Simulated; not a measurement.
# The vacancy V_F in RaF2 (Fm-3m) at charge 0

Wanted: the geometry of V_F at charge 0 in RaF2 (Fm-3m), and the states that it brings. We take a cell of 48 host atoms with 1 F taken out.

Method: plane-wave PAW DFT, PBEsol; relaxation and single points of a defect supercell.

### Step 1. The structure

The cell holds 47 atoms: 16 Ra and 31 F. Cell: a = 10.965 Å, b = 10.965 Å, c = 10.965 Å, α = 109.5°, β = 109.5°, γ = 109.5°. It derives from RaF2 (space group Fm-3m). Nearest the centre at fractional (0.500, 0.750, 0.500): Ra7 at 2.74 Å, Ra16 at 2.74 Å, Ra12 at 2.74 Å, Ra9 at 2.74 Å, F42 at 3.17 Å, F38 at 3.17 Å, F40 at 3.17 Å, F39 at 3.17 Å.

The host's dielectric constants go in as inputs: 2.45 for the electrons alone, 8.44 with the ions, from a response run on this crystal (DFPT, PBEsol) at that run's own cell.

The cell's shortest repeat is 11.0 Å.

The total moment is held at 1 μB.

### Step 2. Relaxation, PBEsol

Each atom starts 0.05 Å or so off its site in a random direction: a symmetric start keeps its symmetry, and would miss off-centre moves and Jahn–Teller distortions. Forces are taken at the zone centre alone. The electron count is odd, so at least one spin is unpaired; this run locks the moment at 1 μB.

File q0_M1.relax/input.yaml:

```yaml
crystal:
  lattice:
    - [-6.33056001, 6.33056001, 6.33056001]
    - [6.33056001, -6.33056001, 6.33056001]
    - [6.33056001, 6.33056001, -6.33056001]
  atoms:
    - { symbol: Ra, position: [0.0, 0.0, 0.0] }
    - { symbol: Ra, position: [0.0, 0.25, 0.75] }
    - { symbol: Ra, position: [0.0, 0.5, 0.5] }
    - { symbol: Ra, position: [0.0, 0.75, 0.25] }
    - { symbol: Ra, position: [0.25, 0.0, 0.75] }
    - { symbol: Ra, position: [0.25, 0.25, 0.5] }
    - { symbol: Ra, position: [0.25, 0.5, 0.25] }
    - { symbol: Ra, position: [0.25, 0.75, 0.0] }
    - { symbol: Ra, position: [0.5, 0.0, 0.5] }
    - { symbol: Ra, position: [0.5, 0.25, 0.25] }
    - { symbol: Ra, position: [0.5, 0.5, 0.0] }
    - { symbol: Ra, position: [0.5, 0.75, 0.75] }
    - { symbol: Ra, position: [0.75, 0.0, 0.25] }
    - { symbol: Ra, position: [0.75, 0.25, 0.0] }
    - { symbol: Ra, position: [0.75, 0.5, 0.75] }
    - { symbol: Ra, position: [0.75, 0.75, 0.5] }
    - { symbol: F, position: [0.0, 0.0, 0.75] }
    - { symbol: F, position: [0.0, 0.25, 0.5] }
    - { symbol: F, position: [0.0, 0.5, 0.25] }
    - { symbol: F, position: [0.0, 0.75, 0.0] }
    - { symbol: F, position: [0.25, 0.0, 0.5] }
    - { symbol: F, position: [0.25, 0.25, 0.25] }
    - { symbol: F, position: [0.25, 0.5, 0.0] }
    - { symbol: F, position: [0.25, 0.75, 0.75] }
    - { symbol: F, position: [0.5, 0.0, 0.25] }
    - { symbol: F, position: [0.5, 0.25, 0.0] }
    - { symbol: F, position: [0.5, 0.5, 0.75] }
    - { symbol: F, position: [0.75, 0.0, 0.0] }
    - { symbol: F, position: [0.75, 0.25, 0.75] }
    - { symbol: F, position: [0.75, 0.5, 0.5] }
    - { symbol: F, position: [0.75, 0.75, 0.25] }
    - { symbol: F, position: [0.0, 0.0, 0.25] }
    - { symbol: F, position: [0.0, 0.25, 0.0] }
    - { symbol: F, position: [0.0, 0.5, 0.75] }
    - { symbol: F, position: [0.0, 0.75, 0.5] }
    - { symbol: F, position: [0.25, 0.0, 0.0] }
    - { symbol: F, position: [0.25, 0.25, 0.75] }
    - { symbol: F, position: [0.25, 0.5, 0.5] }
    - { symbol: F, position: [0.25, 0.75, 0.25] }
    - { symbol: F, position: [0.5, 0.0, 0.75] }
    - { symbol: F, position: [0.5, 0.25, 0.5] }
    - { symbol: F, position: [0.5, 0.5, 0.25] }
    - { symbol: F, position: [0.5, 0.75, 0.0] }
    - { symbol: F, position: [0.75, 0.0, 0.5] }
    - { symbol: F, position: [0.75, 0.25, 0.25] }
    - { symbol: F, position: [0.75, 0.5, 0.0] }
    - { symbol: F, position: [0.75, 0.75, 0.75] }
  host:
    repeats: [1, 1, 1]
    atoms:
      - { symbol: Ra, position: [0.0, 0.0, 0.0] }
      - { symbol: Ra, position: [0.0, 0.25, 0.75] }
      # ... 46 more atoms of the perfect host
basis:
  ecutwfc: 420
  xc_grid: 2
hamiltonian:
  xc: pbesol
kpoints:
  mp_grid: { grid: [1, 1, 1] }
magnetization:
  spin_polarized: true
  initial_magnetization: 1
  spin_locking: { lock_magnetization: hard }
scf:
  occupations: { method: fixed }
  max_iter: 60
output:
  forces: true
  charged_corrections:
    epsilon: 2.45
    static_epsilon: 8.44
    defect_position: [0.5, 0.75, 0.5]
relax:
  f_tol: 0.02
  max_steps: 80
  random_displacement: { amplitude: 0.05, seed: 9556 }
checkpoint:
  write: "../q0_M1.relax.run"
  compress: false
  write_wavefunctions: true
  write_every: 100000
```

Command:

```console
$ dft run input.yaml --threads 4 --pin off --max-ram 7536MiB --backend cpu --events-out ev --progress --plain --runs-dir out
```

Numbers of over 12 decimals in the logs are rounded to 6 here.

Log:

```text
[... repeated set-up lines and file paths are left out, and long positions are rounded to six places ...]
Warning: basis.ecutwfc = 420 eV is below the records' recommended 540 eV, and the density's cutoff is lower with it unless basis.ecutrho_ratio is high enough to keep the records' density cutoff: compare with a run at a higher cutoff
Engine: dft, aarch64-unknown-linux-gnu
Pseudopotentials: kind: paw
Pseudopotential: Ra, paw, valence charge 20, recommended cutoff 540 eV (normal), Ra.paw
Pseudopotential: F, paw, valence charge 7, recommended cutoff 420 eV (normal), F.paw
Functional definition: PBEsol
  exchange = pbesol_x
  correlation = pbesol_c
Crystal: 47 atoms, lattice volume = 1014.814 Å³
Basis set: ecut = 420 eV, 19861 PW (Γ), exchange–correlation on 180×180×180 points (8 copies of the dense FFT grid, shifted against one another)
Bands: 323, of which v1, the nominal top of the filled ones, is band 269 counted from 1 (268 counted from 0)
Symmetry: 1 space group operations
k-points: 1
Non-local potential: Ra, projectors of the file, l = 0: 3, l = 1: 3, l = 2: 3, l = 3: 3
Non-local potential: F, projectors of the file, l = 0: 2, l = 1: 2, l = 2: 1
PAW form: soft (Blöchl's): semilocal exchange-correlation on the pseudo side does not see the compensation charge
PAW frozen core: Ra, regenerated for the run's functional, and the local potential with it (the file was generated under x = pbe(κ = 0.804, μ = 0.219515), c = pbe(β = 0.066725))
PAW frozen core: F, regenerated for the run's functional, and the local potential with it (the file was generated under x = pbe(κ = 0.804, μ = 0.219515), c = pbe(β = 0.066725))
PAW one-centre angular grid: Ra, 590 points (default); XC on 64 Gauss nodes
PAW one-centre angular grid: F, 110 points (default); XC on 64 Gauss nodes
Initial density: superposition of atomic densities (chi_scale 0.1, normalization cell, long waves kept (reshape's long-wave potential 0.34 eV rms))
Starting moments: Σ|m| = 1 μB on 47 of 47 sites
Initial wavefunctions: pseudopotential atomic-orbital guess
Functional: x = pbesol(κ = 0.804, μ = 0.123457), c = pbesol(β = 0.046)
SCF iter   1: F=—  HF=-268006.199558 eV  |F-HF|=—  |Δ(HF+E_count)|=         —  Δρ=1.22e-1 (↑1.20e-1 ↓1.22e-1)  dr2=5.82e2  dr2_m=2.11e-1  M=1.000 μB ∫|m|=1.117 μB  β_m=0.30  ethr=3.10e-3  ⟨swp⟩=5.0  Hψ=2102  notcnv=0  defer=100
preconditioner: auto → Resta (q_TF=auto, 2.454 Å⁻¹)  ε∞=4.0  [insulator: Δε(μ)=0.035 eV  Ē_g=12.604 eV  n_scr=248 (ndim 8)  ℏωp=21.7 eV  f_vac=0.035  ε∞_Penn≈4.0]
spin=Collinear: Resta preconditioning applied to the charge; magnetization (m = ρ↑ − ρ↓) channel mixes plain (no charge-response kernel on spin).
SCF iter   2: F=—  HF=-267890.026665 eV  |F-HF|=—  |Δ(HF+E_count)|=    1.16e2  Δρ=2.42e-2 (↑2.42e-2 ↓2.41e-2)  dr2=5.16e1  dr2_m=6.57e-2  M=1.000 μB ∫|m|=1.050 μB  β_m=0.33  ethr=3.10e-3  ⟨swp⟩=4.0  Hψ=1305  notcnv=0  defer=100
SCF iter   3: F=—  HF=-267877.246974 eV  |F-HF|=—  |Δ(HF+E_count)|=    1.28e1  Δρ=1.55e-2 (↑1.50e-2 ↓1.55e-2)  dr2=2.09e1  dr2_m=2.64e-2  M=1.000 μB ∫|m|=1.032 μB  β_m=0.63  ethr=3.10e-3  ⟨swp⟩=2.5  Hψ=1013  notcnv=0  defer=103
SCF iter   4: F=—  HF=-267868.455517 eV  |F-HF|=—  |Δ(HF+E_count)|=    8.79e0  Δρ=7.36e-3 (↑7.03e-3 ↓7.36e-3)  dr2=1.64e0  dr2_m=1.27e-3  M=1.000 μB ∫|m|=1.040 μB  β_m=0.60  ethr=3.10e-3  ⟨swp⟩=3.5  Hψ=1031  notcnv=0  defer=100
SCF iter   5: F=—  HF=-267868.239067 eV  |F-HF|=—  |Δ(HF+E_count)|=   2.16e-1  Δρ=2.56e-3 (↑2.52e-3 ↓2.56e-3)  dr2=3.29e-1  dr2_m=6.18e-4  M=1.000 μB ∫|m|=1.039 μB  β_m=0.72  ethr=3.06e-4  ⟨swp⟩=2.0  Hψ=1022  notcnv=0  defer=100
SCF iter   6: F=—  HF=-267868.359728 eV  |F-HF|=—  |Δ(HF+E_count)|=   1.21e-1  Δρ=7.58e-4 (↑7.58e-4 ↓7.50e-4)  dr2=4.28e-2  dr2_m=1.19e-4  M=1.000 μB ∫|m|=1.046 μB  β_m=0.86  ethr=6.12e-5  ⟨swp⟩=4.0  Hψ=750  notcnv=0  defer=105
SCF iter   7: F=—  HF=-267868.428802 eV  |F-HF|=—  |Δ(HF+E_count)|=   6.91e-2  Δρ=3.96e-4 (↑3.96e-4 ↓3.68e-4)  dr2=6.25e-3  dr2_m=3.01e-5  M=1.000 μB ∫|m|=1.045 μB  β_m=0.93  ethr=7.97e-6  ⟨swp⟩=4.0  Hψ=873  notcnv=0  defer=105
SCF iter   8: F=—  HF=-267868.440085 eV  |F-HF|=—  |Δ(HF+E_count)|=   1.13e-2  Δρ=4.34e-4 (↑4.32e-4 ↓4.34e-4)  dr2=5.11e-3  dr2_m=2.33e-6  M=1.000 μB ∫|m|=1.043 μB  β_m=0.78  ethr=1.16e-6  ⟨swp⟩=3.0  Hψ=1001  notcnv=0  defer=105
SCF iter   9: F=—  HF=-267868.441067 eV  |F-HF|=—  |Δ(HF+E_count)|=   9.83e-4  Δρ=8.00e-5 (↑6.35e-5 ↓8.00e-5)  dr2=2.98e-4  dr2_m=2.42e-6  M=1.000 μB ∫|m|=1.041 μB  β_m=0.84  ethr=9.52e-7  ⟨swp⟩=3.0  Hψ=899  notcnv=0  defer=105
SCF iter  10: F=—  HF=-267868.441054 eV  |F-HF|=—  |Δ(HF+E_count)|=   1.30e-5  Δρ=2.00e-5 (↑2.00e-5 ↓1.94e-5)  dr2=1.08e-5  dr2_m=9.53e-7  M=1.000 μB ∫|m|=1.041 μB  β_m=0.86  ethr=5.56e-8  ⟨swp⟩=3.0  Hψ=897  notcnv=0  defer=105
SCF iter  11: F=-267868.441059 eV  HF=-267868.441057 eV  |F-HF|=1.26e-6  |Δ(HF+E_count)|=   3.06e-6  Δρ=7.96e-6 (↑7.96e-6 ↓7.68e-6)  dr2=1.66e-6  dr2_m=3.69e-8  M=1.000 μB ∫|m|=1.041 μB  ethr=1.86e-9  ⟨swp⟩=3.5  Hψ=1569  notcnv=0
SCF 1 converged in 11 iterations: F = -267868.441059 eV  dr2 = 1.66e-6
  greatest PAW one-centre occupation: 0.994 electrons in one spin orbital (limit 2), on the Ra atom at site 11 (counted from 0), in its partial waves of l = 2
relax step   1: F+E_penalty+E_count = -267868.44105867 eV  Δ(F+E_penalty+E_count) = +0.000e0 eV  max|allowed force component| = 5.351e-1 eV/Å  Δτ_max = 0.0000 Å  (11 SCF iters, dr2 threshold 1.00e-5 eV, accepted)
[... the SCF cycles and remarks between the steps are left out from here to the last step ...]
relax step   2: F+E_penalty+E_count = -267868.37202593 eV  Δ(F+E_penalty+E_count) = +6.903e-2 eV  max|allowed force component| = 7.833e-1 eV/Å  Δτ_max = 0.1948 Å  (10 SCF iters, dr2 threshold 1.79e-5 eV, rejected (line search))
relax step   3: F+E_penalty+E_count = -267868.76164863 eV  Δ(F+E_penalty+E_count) = -3.206e-1 eV  max|allowed force component| = 7.791e-2 eV/Å  Δτ_max = 0.0974 Å  (10 SCF iters, accepted)
SCF iter   1: F=—  HF=-267868.783950 eV  |F-HF|=—  |Δ(HF+E_count)|=         —  Δρ=1.16e-3 (↑1.16e-3 ↓1.12e-3)  dr2=4.29e-2  dr2_m=6.83e-5  M=1.000 μB ∫|m|=1.044 μB  β_m=0.30  ethr=1.87e-4  ⟨swp⟩=5.0  Hψ=1257  notcnv=0  defer=103
SCF iter   2: F=—  HF=-267868.777191 eV  |F-HF|=—  |Δ(HF+E_count)|=   6.76e-3  Δρ=7.64e-4 (↑7.64e-4 ↓7.33e-4)  dr2=1.81e-2  dr2_m=2.42e-5  M=1.000 μB ∫|m|=1.045 μB  β_m=0.57  ethr=7.98e-6  ⟨swp⟩=2.0  Hψ=723  notcnv=0  defer=104
SCF iter   3: F=—  HF=-267868.772955 eV  |F-HF|=—  |Δ(HF+E_count)|=   4.24e-3  Δρ=9.63e-5 (↑9.45e-5 ↓9.63e-5)  dr2=1.96e-4  dr2_m=8.71e-7  M=1.000 μB ∫|m|=1.046 μB  β_m=0.65  ethr=3.37e-6  ⟨swp⟩=2.5  Hψ=1091  notcnv=0  defer=104
SCF iter   4: F=—  HF=-267868.772930 eV  |F-HF|=—  |Δ(HF+E_count)|=   2.49e-5  Δρ=3.39e-5 (↑3.35e-5 ↓3.39e-5)  dr2=2.92e-5  dr2_m=2.83e-7  M=1.000 μB ∫|m|=1.046 μB  β_m=0.70  ethr=3.64e-8  ⟨swp⟩=2.0  Hψ=831  notcnv=0  defer=102
SCF iter   5: F=—  HF=-267868.772615 eV  |F-HF|=—  |Δ(HF+E_count)|=   3.16e-4  Δρ=1.54e-5 (↑1.54e-5 ↓1.51e-5)  dr2=7.83e-6  dr2_m=2.45e-8  M=1.000 μB ∫|m|=1.046 μB  β_m=0.66  ethr=5.43e-9  ⟨swp⟩=2.0  Hψ=891  notcnv=0  defer=100
SCF iter   6: F=—  HF=-267868.772615 eV  |F-HF|=—  |Δ(HF+E_count)|=   1.45e-7  Δρ=4.61e-6 (↑4.59e-6 ↓4.61e-6)  dr2=9.64e-7  dr2_m=1.41e-9  M=1.000 μB ∫|m|=1.046 μB  β_m=0.83  ethr=1.46e-9  ⟨swp⟩=2.0  Hψ=891  notcnv=0  defer=100
iter 7 did not close the SCF: its close was put off for a magnetic moment that had not settled (scf_convergence_deferred on its scf_iter line)
SCF iter   7: F=-267868.772615 eV  HF=-267868.772615 eV  |F-HF|=3.78e-8  |Δ(HF+E_count)|=   6.48e-7  Δρ=9.91e-7 (↑9.91e-7 ↓9.01e-7)  dr2=4.86e-8  dr2_m=1.13e-9  M=1.000 μB ∫|m|=1.046 μB  β_m=0.91  ethr=1.86e-11  ⟨swp⟩=2.0  Hψ=1999  notcnv=0
SCF iter   8: F=-267868.772615 eV  HF=-267868.772615 eV  |F-HF|=1.34e-9  |Δ(HF+E_count)|=   5.06e-8  Δρ=6.63e-7 (↑6.63e-7 ↓6.37e-7)  dr2=1.64e-8  dr2_m=2.97e-11  M=1.000 μB ∫|m|=1.046 μB  ethr=9.04e-12  ⟨swp⟩=1.0  Hψ=1733  notcnv=0
SCF 4 converged in 8 iterations: F = -267868.772615 eV  dr2 = 1.64e-8
relax step   4: F+E_penalty+E_count = -267868.77261531 eV  Δ(F+E_penalty+E_count) = -1.097e-2 eV  max|allowed force component| = 3.142e-3 eV/Å  Δτ_max = 0.0159 Å  (8 SCF iters, accepted)
NSCF: frozen V_eff on 1 k-points
the search or the solves at the SCF's close seem to have found levels that the self-consistency loop had missed (the run counts 4). By its estimate they hold under 1e-12 electrons; where the run keeps them, the occupations were computed again with them
SCF converged after 8 iterations
Stability checked in part: among states of this total moment the steps that led to this state did not find it unstable. No probe was made; neither looks for a lower state of another moment (fixed_total_moment; see scf.lower_state_search)
Magnetization: 1.0000 μB (269.0000 up, 268.0000 down)
Absolute magnetization: 1.0471 μB (∫|ρ↑−ρ↓|, with the PAW one-centre terms)
Spin contamination: 0.0008 ħ² per cell (⟨S²⟩ above its minimum at these occupations)
Per-site moments (μB) at R_I (Å): [(0.00101823, 1.127912), (0.00101751, 1.127505), (0.00101721, 1.127787), [... 44 left out ...]
Free energy (F): -267868.772615 eV
Harris-Foulkes:  -267868.772615 eV  (|F-HF|=1.34e-9)
Internal energy: -267868.772615 eV  (E = F + TS)
E sigma→0 (E₀):  -267868.772615 eV
Fermi energy:    9.958452 (↑ 9.958452, ↓ 4.802619) eV
--- Per-component energies (eV) ---
  E_band       = -9499.495854
  E_kinetic    = 11630.202475
  E_local      = -65195.539366  (includes V_loc(G=0)·N_el)
  E_nonlocal   = 10102.491094
  E_hartree    = 24534.716116
  E_xc         = -11973.041340
  E_vxc        = -6316.405690  (∫ρ·V_xc dr)
  E_paw        = -186157.297230  (= ΣΔE_a)
  E_vpaw       = -8790.810990  (= ΣTr[D̂ρ^β])
  E_aug_tail   = 1.133652  (compensation charges beyond the density's cutoff)
  E_ewald      = -50816.245170
  E_core_change = 4.807153  (= ΣΔE_core)
  E_smearing   = -0.000000  (= −TS)
  E_closure    = -0.000000  (closes the sum)
  Σ components = -267868.772615   (vs F -267868.772615, Δ=0.00e0)
--- Forces (eV/Å), atoms counted from 1 ---
  atom   1  Ra    -0.00038935     0.00032212    -0.00110124
  atom   2  Ra    -0.00115744     0.00058218     0.00104737
  [... 4 atoms left out ...]
  atom   7  Ra    -0.00018015    -0.00041323    -0.00019521
  [... 1 atom left out ...]
  atom   9  Ra     0.00088209    -0.00185233     0.00037010
  [... 2 atoms left out ...]
  atom  12  Ra    -0.00055510    -0.00023664    -0.00065524
  [... 3 atoms left out ...]
  atom  16  Ra    -0.00194678    -0.00040800     0.00031042
  [... 21 atoms left out ...]
  atom  38  F      0.00027369     0.00001701     0.00314083
  atom  39  F      0.00046548     0.00042660    -0.00118095
  atom  40  F     -0.00187524     0.00113927    -0.00055401
  [... 1 atom left out ...]
  atom  42  F      0.00115280     0.00071611     0.00075467
  [... 1 atom left out ...]
  atom  44  F      0.00193658     0.00017345    -0.00121109
  [... 2 atoms left out ...]
  atom  47  F      0.00050230    -0.00122330     0.00077796
  max |Σ_I F_I| component: 5.36e-5 eV/Å
--- Band table (eV) ---
  k-point 0 ↑: bands = ["-53.8144", "-53.8138", "-53.8134", "-53.8134", [... 315 left out ...] "15.4941", "15.4989", "15.4989", "15.4992"]
  k-point 0 ↓: bands = ["-53.8087", "-53.8082", "-53.8077", "-53.8077", [... 315 left out ...] "15.5123", "15.5219", "15.5220", "15.5220"]
--- Relaxed structure (4 steps of the walk, 3 accepted, 0 SCFs on fresh bases) ---
  F+E_penalty+E_count = -267868.77261531 eV   max|allowed force component| = 3.142e-3 eV/Å
  atoms:
    - { symbol: Ra, position: [-0.001138, -0.001535, -0.000876] }
    - { symbol: Ra, position: [-0.001187, 0.248749, 0.748854] }
    [... 4 atoms left out ...]
    - { symbol: Ra, position: [0.242997, 0.492922, 0.243295] }
    [... 1 atom left out ...]
    - { symbol: Ra, position: [0.500015, 0.006875, 0.500238] }
    [... 2 atoms left out ...]
    - { symbol: Ra, position: [0.499986, 0.749923, 0.757244] }
    [... 3 atoms left out ...]
    - { symbol: Ra, position: [0.756987, 0.749910, 0.500278] }
    [... 21 atoms left out ...]
    - { symbol: F, position: [0.253258, 0.503162, 0.500249] }
    - { symbol: F, position: [0.253444, 0.749917, 0.253628] }
    - { symbol: F, position: [0.499963, -0.003406, 0.746889] }
    [... 1 atom left out ...]
    - { symbol: F, position: [0.499927, 0.503260, 0.253612] }
    [... 1 atom left out ...]
    - { symbol: F, position: [0.746606, -0.003537, 0.500165] }
    [... 2 atoms left out ...]
    - { symbol: F, position: [0.746597, 0.749843, 0.746892] }
```

Wall time 1.8 min (4 threads of Arm Neoverse V1, shared host); peak memory 3 GiB; 7 min of CPU time.

Relaxation path:

| step | energy less that of the first step (eV) | largest force component (eV/Å) |
| --- | --- | --- |
| 1 | 0.0000 | 0.5351 |
| 2 | 0.0690 | 0.7833 |
| 3 | -0.3206 | 0.0779 |
| 4 | -0.3316 | 0.0031 |

Relaxation step 2 was tried and not accepted.

The atoms that moved most (Å, from the sites as typed, ahead of the random displacement, the mean shift of all atoms taken out):

| atom | dx | dy | dz | length |
| --- | --- | --- | --- | --- |
| Ra16 | -0.044 | 0.044 | 0.044 | 0.077 |
| Ra12 | 0.044 | 0.044 | -0.044 | 0.077 |
| Ra9 | 0.044 | -0.044 | 0.045 | 0.076 |
| Ra7 | -0.044 | -0.044 | -0.044 | 0.076 |
| F39 | 0.000 | 0.043 | 0.001 | 0.043 |
| F42 | 0.043 | 0.000 | 0.000 | 0.043 |
| F44 | -0.001 | 0.000 | -0.043 | 0.043 |
| F47 | 0.000 | -0.042 | 0.000 | 0.042 |

The largest force component ends at 0.0031 eV/Å, within the tolerance of 0.02 eV/Å. The energy fell by 0.33 eV, counted from the randomly displaced start.

Neighbours of the ideal centre at the end:

| atom | distance (Å) |
| --- | --- |
| Ra9 | 2.816 |
| Ra16 | 2.817 |
| Ra7 | 2.817 |
| Ra12 | 2.821 |
| F39 | 3.120 |
| F44 | 3.120 |
| F42 | 3.121 |
| F40 | 3.124 |
| F47 | 3.125 |
| F38 | 3.126 |

(Continued in part 2 of 2.)

[Logs are printed without paths, hosts, clocks, repeated set-up lines and the standing remarks that a program may print on its own settings, such as how far it seeks lower states.]

[Hosts, paths, dates, database ids (printed as entryN), source tags and the programs' standing remarks are cut or masked in the printed files.]

[A defect's name tells the site on which it was built; relaxed atoms can leave that site.]

[For some hosts the program warned that the k-mesh of the response run may be too coarse for force constants and the static dielectric constant; such warnings are not shown here.]
